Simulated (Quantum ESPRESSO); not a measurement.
Consider IrO3 (Pm-3m).

```
CELL_PARAMETERS angstrom
3.79092 0.00000 0.00000
0.00000 3.79092 0.00000
0.00000 0.00000 3.79092
ATOMIC_POSITIONS crystal
Ir 0.50000 0.50000 0.50000
O 0.50000 0.00000 0.50000
O 0.00000 0.50000 0.50000
O 0.50000 0.50000 0.00000
```

Absorber: atom 2, with 2 Ir at 1.90 Å (linear, site symmetry 4/mmm). Method: Quantum ESPRESSO XSpectra, PBEsol, excited-electron core hole (neutral cell), 16-atom cell with 6.6 Å between holes, 6×6×6 k points, dipole transitions, Lorentzian half width 0.3 eV up to 4 eV, rising linearly to 2.5 eV at 25 eV, without spin-orbit coupling.

Q: What does the O K edge look like?

Main maxima up to 24 eV above the zero (height): 0.1 eV (0.99), 1.1 eV (0.95), 2.5 eV (1.00), 4.3 eV (0.98), 5.8 eV (1.05) and 13.2 eV (1.65). A K edge sees empty p states; the first features are O p mixed into the empty d states of the Ir neighbours, and the broad ones above probably into the cations' higher empty bands. The total-energy difference is 535.14 eV. One term is added: -8.91 eV, since the hole is spin-paired here and a spin-polarised one costs that much less in the free atom (computed apart). The photon energy is then 526.23 eV. The functional leaves an error in such absolute values: in the free atom PBEsol prices this hole 2.1 eV below PBE (computed apart), and PBE is itself good to a few eV.

The O K spectrum (energy from the energy zero of the input (xe0, at the border of filled and empty states); intensity scaled to a mean of 1 over the first 20 eV; the points at xe0, where the cut of filled states can leave a spike, are interpolated):

```csv
E (eV),intensity
-2.0,0.05
-1.4,0.08
-0.8,0.15
-0.2,0.53
0.4,0.91
1.0,0.94
1.6,0.92
2.2,0.89
2.8,0.91
3.4,0.80
4.0,0.88
4.6,0.89
5.2,1.00
5.8,1.05
6.4,0.90
7.0,0.67
7.6,0.62
8.2,0.75
8.8,0.85
9.4,0.84
10.0,0.95
10.6,1.16
11.2,1.29
11.8,1.38
12.4,1.52
13.0,1.63
13.6,1.62
14.2,1.49
14.8,1.33
15.4,1.19
16.0,1.06
16.6,0.93
17.2,0.81
17.8,0.74
18.4,0.70
19.0,0.69
19.6,0.70
20.2,0.72
20.8,0.74
21.4,0.76
22.0,0.78
22.6,0.80
23.2,0.81
23.8,0.82
24.4,0.80
25.0,0.76
25.6,0.71
26.2,0.66
26.8,0.61
27.4,0.57
28.0,0.54
28.6,0.52
29.2,0.51
29.8,0.52
30.4,0.54
31.0,0.56
31.6,0.60
```

The primitive cell holds an odd number of electrons, so a spin-paired run has to come out metallic; that is right for a metal, but some such compounds are magnetic or distorted insulators. The structure is a computed Materials Project entry and may be a hypothetical form.

Measured cost of the runs behind these results (PBEsol, IrO3, cutoff 50 Ry), on shared hosts:

| program | run | atoms | k-mesh | core hole | hardware | wall time |
| --- | --- | --- | --- | --- | --- | --- |
| Quantum ESPRESSO's pw.x | SCF | 4 | 7×7×7 | – | 4 MPI ranks of Arm Neoverse V1 | 20 s |
| Quantum ESPRESSO's pw.x | SCF | 16 | 5×5×5 | XCH | 4 MPI ranks of Arm Neoverse V1 | 3 min |
| Quantum ESPRESSO's xspectra.x | a stored spectrum broadened anew | 16 | 6×6×6 | XCH | 1 thread of Arm Neoverse V1 | 5.6 s |

Each time is that of one step. Some steps read the files of earlier runs, which need not all be listed here.

[Banner, clock and machine lines of the logs are left out without a mark of their own.]

[Logs are printed without paths, hosts, clocks, repeated set-up lines and the standing remarks that a program may print on its own settings, such as how far it seeks lower states.]

[Hosts, paths, dates, database ids (printed as entryN), source tags and the programs' standing remarks are cut or masked in the printed files.]

[Lists of maxima count a maximum above −3 eV only where it reaches 4 % of the highest in the window and stands out from its surroundings by 2 % of it (1.5 % where it reaches 55 %); shoulders and weaker maxima are passed over, and of the rest the first, up to two pre-edge ones and the few strongest are named.]

[This study's Quantum ESPRESSO runs used version 7.5.]
